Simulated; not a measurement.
**Ba2YFe3O8: which magnetic order is lowest**

Wanted: the moments of Ba2YFe3O8 and the energy of each order that was tried.

Calculated with an electronic-structure code; PBEsol with U = 4.5 eV on Fe d; plane-wave spin-polarised DFT, collinear, default PAW files, self-consistent single point.

Report form: the programs' logs are mostly left out.

In doubt: warnings of the run leave room for a lower electronic state (step 2), so energies may not be the lowest and differences between runs may mislead.

### 1. Starting point

It takes space group P4/mmm (No. 123, tetragonal). Conventional cell: a = 3.969 Å, b = 3.969 Å, c = 12.093 Å, α = 90.00°, β = 90.00°, γ = 90.00°. Nearest to Ba lie 12 O at 2.79 to 3.33 Å. Nearest to Y lie 8 O at 2.43 Å. Nearest to Fe lie 5 O at 1.87 to 2.06 Å. Nearest to Fe lie 6 O at 1.98 to 2.23 Å. Nearest to O lie 2 Fe at 2.06 Å and 2 Y at 2.43 Å and 2 Ba at 3.33 Å. Nearest to O lie 2 Fe at 1.98 Å and 4 Ba at 2.79 Å. Farther neighbours and most contacts between anions are not listed.

### 2. Run 1 (ferro +++)

A self-consistent run from these starting moments shows which magnetic state they lead to.

All moments start parallel, the simplest order.

input.yaml reads:

```yaml
crystal:
  lattice:
    - [3.968543, 0.0, 0.0]
    - [0.0, 3.968543, 0.0]
    - [0.0, 0.0, 12.092968]
  atoms:
    - { symbol: Ba, position: [0.5, 0.5, 0.162399] }
    - { symbol: Ba, position: [0.5, 0.5, 0.837601] }
    - { symbol: "Y", position: [0.5, 0.5, 0.5] }
    - { symbol: Fe, position: [0.0, 0.0, 0.339509], spin: 4.0 }
    - { symbol: Fe, position: [0.0, 0.0, 0.0], spin: 4.0 }
    - { symbol: Fe, position: [0.0, 0.0, 0.660491], spin: 4.0 }
    - { symbol: O, position: [0.0, 0.5, 0.383722] }
    - { symbol: O, position: [0.5, 0.0, 0.383722] }
    - { symbol: O, position: [0.5, 0.0, 0.0] }
    - { symbol: O, position: [0.0, 0.0, 0.184642] }
    - { symbol: O, position: [0.0, 0.5, 0.616278] }
    - { symbol: O, position: [0.5, 0.0, 0.616278] }
    - { symbol: O, position: [0.0, 0.0, 0.815358] }
    - { symbol: O, position: [0.0, 0.5, 0.0] }
magnetization:
  spin_polarized: true
kpoints:
  mp_grid: { grid: [8, 8, 4] }
hamiltonian:
  xc: pbesol
  hubbard:
    sites: [{ species: Fe, l: d, u_eff: 4.5 }]
    projectors: ortho-atomic
scf:
  occupations: { method: fermi_dirac, width: 0.02 }
checkpoint:
  write: ground.run
  compress: false
  write_wavefunctions: false
  write_every: 100000
```

Started as:

```
$ dft run input.yaml --threads 8 --pin off --max-ram 16384MiB --backend cpu --events-out ev --progress --plain --runs-dir out
```

Run time: 77 s. Hardware: 8 threads of Arm Neoverse N1, shared host; peak memory 1.9 GiB.

Site moment by atom:

```tsv
atom	site moment (μB)
Ba1	0.00
Ba2	0.00
Y3	0.00
Fe4	3.73
Fe5	3.88
Fe6	3.73
O7	0.21
O8	0.21
O9	0.22
O10	0.27
O11	0.21
O12	0.21
O13	0.27
O14	0.22
```

The run ends ferromagnetic, with moments up to 3.88 μB.

### 3. Start 2: ferri ++−

Now an order with opposed moments, at the same cutoff and smearing.

The shells start from the occupation matrices of the lowest run so far, in the hope that the orders share one orbital state.

input.yaml, as its differences from that of step 2:

```diff
@@ -11,3 +11,3 @@
     - { symbol: Fe, position: [0.0, 0.0, 0.0], spin: 4.0 }
-    - { symbol: Fe, position: [0.0, 0.0, 0.660491], spin: 4.0 }
+    - { symbol: Fe, position: [0.0, 0.0, 0.660491], spin: -4.0 }
     - { symbol: O, position: [0.0, 0.5, 0.383722] }
@@ -27,3 +27,49 @@
   hubbard:
-    sites: [{ species: Fe, l: d, u_eff: 4.5 }]
+    occupation_matrices:
+      a3_more:
+        matrix:
+          - [0.9913, 0.0, 0.0, 0.0, 0.0]
+          - [0.0, 0.9979, 0.0, 0.0, 0.0]
+          - [0.0, 0.0, 0.9979, 0.0, 0.0]
+          - [0.0, 0.0, 0.0, 0.9954, 0.0]
+          - [0.0, 0.0, 0.0, 0.0, 0.998]
+      a3_less:
+        matrix:
+          - [0.2962, 0.0, 0.0, 0.0, 0.0]
+          - [0.0, 0.1575, 0.0, 0.0, 0.0]
+          - [0.0, 0.0, 0.1575, 0.0, 0.0]
+          - [0.0, 0.0, 0.0, 0.2737, 0.0]
+          - [0.0, 0.0, 0.0, 0.0, 0.0941]
+      a4_more:
+        matrix:
+          - [0.9941, 0.0, 0.0, 0.0, 0.0]
+          - [0.0, 0.998, 0.0, 0.0, 0.0]
+          - [0.0, 0.0, 0.998, 0.0, 0.0]
+          - [0.0, 0.0, 0.0, 0.9762, 0.0]
+          - [0.0, 0.0, 0.0, 0.0, 0.9979]
+      a4_less:
+        matrix:
+          - [0.2064, 0.0, 0.0, 0.0, 0.0]
+          - [0.0, 0.122, 0.0, 0.0, 0.0]
+          - [0.0, 0.0, 0.122, 0.0, 0.0]
+          - [0.0, 0.0, 0.0, 0.3175, 0.0]
+          - [0.0, 0.0, 0.0, 0.0, 0.1662]
+      a5_more:
+        matrix:
+          - [0.9913, 0.0, 0.0, 0.0, 0.0]
+          - [0.0, 0.9979, 0.0, 0.0, 0.0]
+          - [0.0, 0.0, 0.9979, 0.0, 0.0]
+          - [0.0, 0.0, 0.0, 0.9954, 0.0]
+          - [0.0, 0.0, 0.0, 0.0, 0.998]
+      a5_less:
+        matrix:
+          - [0.2962, 0.0, 0.0, 0.0, 0.0]
+          - [0.0, 0.1575, 0.0, 0.0, 0.0]
+          - [0.0, 0.0, 0.1575, 0.0, 0.0]
+          - [0.0, 0.0, 0.0, 0.2737, 0.0]
+          - [0.0, 0.0, 0.0, 0.0, 0.0941]
+    sites:
+      - { site: 3, l: d, u_eff: 4.5, starting_ns: [{ spin: up, occupation_matrix: a3_more }, { spin: down, occupation_matrix: a3_less }] }
+      - { site: 4, l: d, u_eff: 4.5, starting_ns: [{ spin: up, occupation_matrix: a4_more }, { spin: down, occupation_matrix: a4_less }] }
+      - { site: 5, l: d, u_eff: 4.5, starting_ns: [{ spin: up, occupation_matrix: a5_less }, { spin: down, occupation_matrix: a5_more }] }
     projectors: ortho-atomic
@@ -31,2 +77,3 @@
   occupations: { method: fermi_dirac, width: 0.02 }
+  lower_state_search: "off"
 checkpoint:
```

The job ended after 2.4 min (8 threads; peak memory 1.7 GiB).

Site moment by atom:

```tsv
atom	site moment (μB)
Ba1	0.00
Ba2	0.00
Y3	0.00
Fe4	3.72
Fe5	3.86
Fe6	-3.70
O7	0.20
O8	0.20
O9	0.21
O10	0.27
O11	-0.20
O12	-0.20
O13	-0.14
O14	0.21
```

The run ends ferrimagnetic, with moments up to 3.86 μB, 9.38 meV an atom below the first run in free energy.

### 4. Order 3, typed as ferri +−+

The shells start from the occupation matrices of the lowest run so far, in the hope that the orders share one orbital state.

input.yaml reads:

```yaml
crystal:
  lattice:
    - [3.968543, 0.0, 0.0]
    - [0.0, 3.968543, 0.0]
    - [0.0, 0.0, 12.092968]
  atoms:
    - { symbol: Ba, position: [0.5, 0.5, 0.162399] }
    - { symbol: Ba, position: [0.5, 0.5, 0.837601] }
    - { symbol: "Y", position: [0.5, 0.5, 0.5] }
    - { symbol: Fe, position: [0.0, 0.0, 0.339509], spin: 4.0 }
    - { symbol: Fe, position: [0.0, 0.0, 0.0], spin: -4.0 }
    - { symbol: Fe, position: [0.0, 0.0, 0.660491], spin: 4.0 }
    - { symbol: O, position: [0.0, 0.5, 0.383722] }
    - { symbol: O, position: [0.5, 0.0, 0.383722] }
    - { symbol: O, position: [0.5, 0.0, 0.0] }
    - { symbol: O, position: [0.0, 0.0, 0.184642] }
    - { symbol: O, position: [0.0, 0.5, 0.616278] }
    - { symbol: O, position: [0.5, 0.0, 0.616278] }
    - { symbol: O, position: [0.0, 0.0, 0.815358] }
    - { symbol: O, position: [0.0, 0.5, 0.0] }
magnetization:
  spin_polarized: true
kpoints:
  mp_grid: { grid: [8, 8, 4] }
hamiltonian:
  xc: pbesol
  hubbard:
    occupation_matrices:
      a3_more:
        matrix:
          - [0.99, 0.0, 0.0, 0.0, 0.0]
          - [0.0, 0.9979, 0.0, 0.0, 0.0]
          - [0.0, 0.0, 0.9979, 0.0, 0.0]
          - [0.0, 0.0, 0.0, 0.9951, 0.0]
          - [0.0, 0.0, 0.0, 0.0, 0.998]
      a3_less:
        matrix:
          - [0.3064, 0.0, 0.0, 0.0, 0.0]
          - [0.0, 0.1577, 0.0, 0.0, 0.0]
          - [0.0, 0.0, 0.1577, 0.0, 0.0]
          - [0.0, 0.0, 0.0, 0.2728, 0.0]
          - [0.0, 0.0, 0.0, 0.0, 0.0924]
      a4_more:
        matrix:
          - [0.99, 0.0, 0.0, 0.0, 0.0]
          - [0.0, 0.998, 0.0, 0.0, 0.0]
          - [0.0, 0.0, 0.998, 0.0, 0.0]
          - [0.0, 0.0, 0.0, 0.9812, 0.0]
          - [0.0, 0.0, 0.0, 0.0, 0.9979]
      a4_less:
        matrix:
          - [0.2334, 0.0, 0.0, 0.0, 0.0]
          - [0.0, 0.1199, 0.0, 0.0, 0.0]
          - [0.0, 0.0, 0.1199, 0.0, 0.0]
          - [0.0, 0.0, 0.0, 0.3131, 0.0]
          - [0.0, 0.0, 0.0, 0.0, 0.1625]
      a5_more:
        matrix:
          - [0.9877, 0.0, 0.0, 0.0, 0.0]
          - [0.0, 0.9976, 0.0, 0.0, 0.0]
          - [0.0, 0.0, 0.9976, 0.0, 0.0]
          - [0.0, 0.0, 0.0, 0.9951, 0.0]
          - [0.0, 0.0, 0.0, 0.0, 0.998]
      a5_less:
        matrix:
          - [0.3238, 0.0, 0.0, 0.0, 0.0]
          - [0.0, 0.153, 0.0, 0.0, 0.0]
          - [0.0, 0.0, 0.153, 0.0, 0.0]
          - [0.0, 0.0, 0.0, 0.2748, 0.0]
          - [0.0, 0.0, 0.0, 0.0, 0.0934]
    sites:
      - { site: 3, l: d, u_eff: 4.5, starting_ns: [{ spin: up, occupation_matrix: a3_more }, { spin: down, occupation_matrix: a3_less }] }
      - { site: 4, l: d, u_eff: 4.5, starting_ns: [{ spin: up, occupation_matrix: a4_less }, { spin: down, occupation_matrix: a4_more }] }
      - { site: 5, l: d, u_eff: 4.5, starting_ns: [{ spin: up, occupation_matrix: a5_more }, { spin: down, occupation_matrix: a5_less }] }
    projectors: ortho-atomic
scf:
  occupations: { method: fermi_dirac, width: 0.02 }
  lower_state_search: "off"
checkpoint:
  write: ground.run
  compress: false
  write_wavefunctions: false
  write_every: 100000
```

It took 2.1 min on 8 threads; peak memory 1.7 GiB.

Site moment by atom:

```tsv
atom	site moment (μB)
Ba1	0.00
Ba2	0.00
Y3	0.00
Fe4	3.70
Fe5	-3.82
Fe6	3.70
O7	0.20
O8	0.20
O9	-0.19
O10	0.13
O11	0.20
O12	0.20
O13	0.13
O14	-0.19
```

The run ends ferrimagnetic, with moments up to 3.82 μB, 18.8 meV an atom below the first run in free energy.

### 5. Run 4 (ferri ++−)

The same order again, its shells started from the orbital state of the lowest run.

input.yaml reads:

```yaml
crystal:
  lattice:
    - [3.968543, 0.0, 0.0]
    - [0.0, 3.968543, 0.0]
    - [0.0, 0.0, 12.092968]
  atoms:
    - { symbol: Ba, position: [0.5, 0.5, 0.162399] }
    - { symbol: Ba, position: [0.5, 0.5, 0.837601] }
    - { symbol: "Y", position: [0.5, 0.5, 0.5] }
    - { symbol: Fe, position: [0.0, 0.0, 0.339509], spin: 4.0 }
    - { symbol: Fe, position: [0.0, 0.0, 0.0], spin: 4.0 }
    - { symbol: Fe, position: [0.0, 0.0, 0.660491], spin: -4.0 }
    - { symbol: O, position: [0.0, 0.5, 0.383722] }
    - { symbol: O, position: [0.5, 0.0, 0.383722] }
    - { symbol: O, position: [0.5, 0.0, 0.0] }
    - { symbol: O, position: [0.0, 0.0, 0.184642] }
    - { symbol: O, position: [0.0, 0.5, 0.616278] }
    - { symbol: O, position: [0.5, 0.0, 0.616278] }
    - { symbol: O, position: [0.0, 0.0, 0.815358] }
    - { symbol: O, position: [0.0, 0.5, 0.0] }
magnetization:
  spin_polarized: true
kpoints:
  mp_grid: { grid: [8, 8, 4] }
hamiltonian:
  xc: pbesol
  hubbard:
    occupation_matrices:
      a3_more:
        matrix:
          - [0.9882, 0.0, 0.0, 0.0, 0.0]
          - [0.0, 0.9976, 0.0, 0.0, 0.0]
          - [0.0, 0.0, 0.9976, 0.0, 0.0]
          - [0.0, 0.0, 0.0, 0.9954, 0.0]
          - [0.0, 0.0, 0.0, 0.0, 0.998]
      a3_less:
        matrix:
          - [0.3417, 0.0, 0.0, 0.0, 0.0]
          - [0.0, 0.1485, 0.0, 0.0, 0.0]
          - [0.0, 0.0, 0.1485, 0.0, 0.0]
          - [0.0, 0.0, 0.0, 0.2695, 0.0]
          - [0.0, 0.0, 0.0, 0.0, 0.0924]
      a4_more:
        matrix:
          - [0.9871, 0.0, 0.0, 0.0, 0.0]
          - [0.0, 0.998, 0.0, 0.0, 0.0]
          - [0.0, 0.0, 0.998, 0.0, 0.0]
          - [0.0, 0.0, 0.0, 0.9743, 0.0]
          - [0.0, 0.0, 0.0, 0.0, 0.9979]
      a4_less:
        matrix:
          - [0.2656, 0.0, 0.0, 0.0, 0.0]
          - [0.0, 0.1218, 0.0, 0.0, 0.0]
          - [0.0, 0.0, 0.1218, 0.0, 0.0]
          - [0.0, 0.0, 0.0, 0.31, 0.0]
          - [0.0, 0.0, 0.0, 0.0, 0.1591]
      a5_more:
        matrix:
          - [0.9882, 0.0, 0.0, 0.0, 0.0]
          - [0.0, 0.9976, 0.0, 0.0, 0.0]
          - [0.0, 0.0, 0.9976, 0.0, 0.0]
          - [0.0, 0.0, 0.0, 0.9954, 0.0]
          - [0.0, 0.0, 0.0, 0.0, 0.998]
      a5_less:
        matrix:
          - [0.3417, 0.0, 0.0, 0.0, 0.0]
          - [0.0, 0.1485, 0.0, 0.0, 0.0]
          - [0.0, 0.0, 0.1485, 0.0, 0.0]
          - [0.0, 0.0, 0.0, 0.2695, 0.0]
          - [0.0, 0.0, 0.0, 0.0, 0.0924]
    sites:
      - { site: 3, l: d, u_eff: 4.5, starting_ns: [{ spin: up, occupation_matrix: a3_more }, { spin: down, occupation_matrix: a3_less }] }
      - { site: 4, l: d, u_eff: 4.5, starting_ns: [{ spin: up, occupation_matrix: a4_more }, { spin: down, occupation_matrix: a4_less }] }
      - { site: 5, l: d, u_eff: 4.5, starting_ns: [{ spin: up, occupation_matrix: a5_less }, { spin: down, occupation_matrix: a5_more }] }
    projectors: ortho-atomic
scf:
  occupations: { method: fermi_dirac, width: 0.02 }
  lower_state_search: "off"
checkpoint:
  write: ground.run
  compress: false
  write_wavefunctions: false
  write_every: 100000
```

It took 2.4 min on 8 threads; peak memory 1.7 GiB.

The run ends ferrimagnetic, with moments up to 3.86 μB, 9.38 meV an atom below the first run in free energy.

It ends on the same state as the earlier run of this order.

### 6. Run 5 (ferro +++)

An open shell under U can end in several orbital states, so this order is run again from the occupation matrices of the lowest run so far.

input.yaml, as its differences from that of step 5:

```diff
@@ -11,3 +11,3 @@
     - { symbol: Fe, position: [0.0, 0.0, 0.0], spin: 4.0 }
-    - { symbol: Fe, position: [0.0, 0.0, 0.660491], spin: -4.0 }
+    - { symbol: Fe, position: [0.0, 0.0, 0.660491], spin: 4.0 }
     - { symbol: O, position: [0.0, 0.5, 0.383722] }
@@ -73,3 +73,3 @@
       - { site: 4, l: d, u_eff: 4.5, starting_ns: [{ spin: up, occupation_matrix: a4_more }, { spin: down, occupation_matrix: a4_less }] }
-      - { site: 5, l: d, u_eff: 4.5, starting_ns: [{ spin: up, occupation_matrix: a5_less }, { spin: down, occupation_matrix: a5_more }] }
+      - { site: 5, l: d, u_eff: 4.5, starting_ns: [{ spin: up, occupation_matrix: a5_more }, { spin: down, occupation_matrix: a5_less }] }
     projectors: ortho-atomic
```

The job ended after 57 s (8 threads; peak memory 1.8 GiB; 7.3 min of CPU time).

The run ends ferromagnetic, with moments up to 3.88 μB.

It ends on the same state as the earlier run of this order.

### 7. The states side by side

Lowest of the starts tried; no proof of the ground state. Ranking, by row:

```tsv
typed order	final state	order kept	energy over the lowest (meV an atom)	energy (meV a magnetic atom)	largest moment (μB)	net moment (μB a cell)	atoms
ferri +-+	ferrimagnetic	yes	0	0	3.821	5	14
ferri ++-	ferrimagnetic	yes	9.415	43.94	3.862	4.885	14
ferro +++	ferromagnetic	yes	18.8	87.72	3.88	14.79	14
```

### 8. Do the couplings give these energies?

Couplings from a run on the lowest state (constrained moments), the nearest shells, then any above a tenth of the largest J:

```tsv
pair	distance (Å)	mean J (meV)	range within the shell (meV)
Fe–Fe	3.88	-3.28	0
Fe–Fe	3.97	-21.3	7.8
Fe–Fe	4.11	-24.4	0
Fe–Fe	5.55	0.486	0
Fe–Fe	5.61	-0.479	1.6
Fe–Fe	5.71	-0.589	0
Fe–Fe	6.82	0.130	0
Fe–Fe	6.95	-0.0164	0
Fe–Fe	7.94	-1.68	5.2
```

With E = −Σ J e·e over ordered pairs, summed pair by pair out to 11.91 Å, the orders cost (meV a magnetic atom):

```tsv
typed order	self-consistent	from the couplings
ferri +-+	0.0	0.0
ferri ++-	43.9	36.6
ferro +++	87.7	72.3
```

### 9. Outcome

- lowest state found: ferrimagnetic (typed ferri +−+)
- largest site moment in that state: 3.82 μB
- net moment a cell in that state: 5 μB
- next state: ferrimagnetic, 43.9 meV a magnetic atom higher

Of the runs that finished, the ferrimagnetic state from the start «ferri +−+» lies lowest, with moments up to 3.82 μB, 44 meV a magnetic atom below the next, another ferrimagnetic state. The moments on Fe change by no more than 2 % between the orders, so they keep their size. A coupling run on the lowest state with moments reads a negative rotation (-527 meV a cell at q = (-0.50, -0.50, -0.50) of its cell, a point of a coarse mesh), so another order, collinear or not, may lie lower; for orders in the ranking the self-consistent energies outweigh this reading. The couplings rank the orders as the self-consistent runs do; the largest miss is 15.4 meV, on an order at 87.7 meV.

**Limits.** Only 3 distinct collinear end states were compared; further patterns, canted and longer-period orders are not in the ranking. The cell is a computed entry of a database, at its computed volume; whether it is the phase that this substance takes at low temperature was not checked, so the results belong to this structure alone. The program's own search for lower states was off in the run that this rests on.

[Logs and program files are shortened in this print: banners, set-up blocks, solver, clock and traceback lines can be left out without a mark of their own.]

[Logs are printed without paths, hosts, clocks, repeated set-up lines and the standing remarks that a program may print on its own settings, such as how far it seeks lower states.]

[Hosts, paths, dates, database ids (printed as entryN), source tags and the programs' standing remarks are cut or masked in the printed files.]

[Where a cell is said to come from a database of computed structures, the database is the Materials Project.]
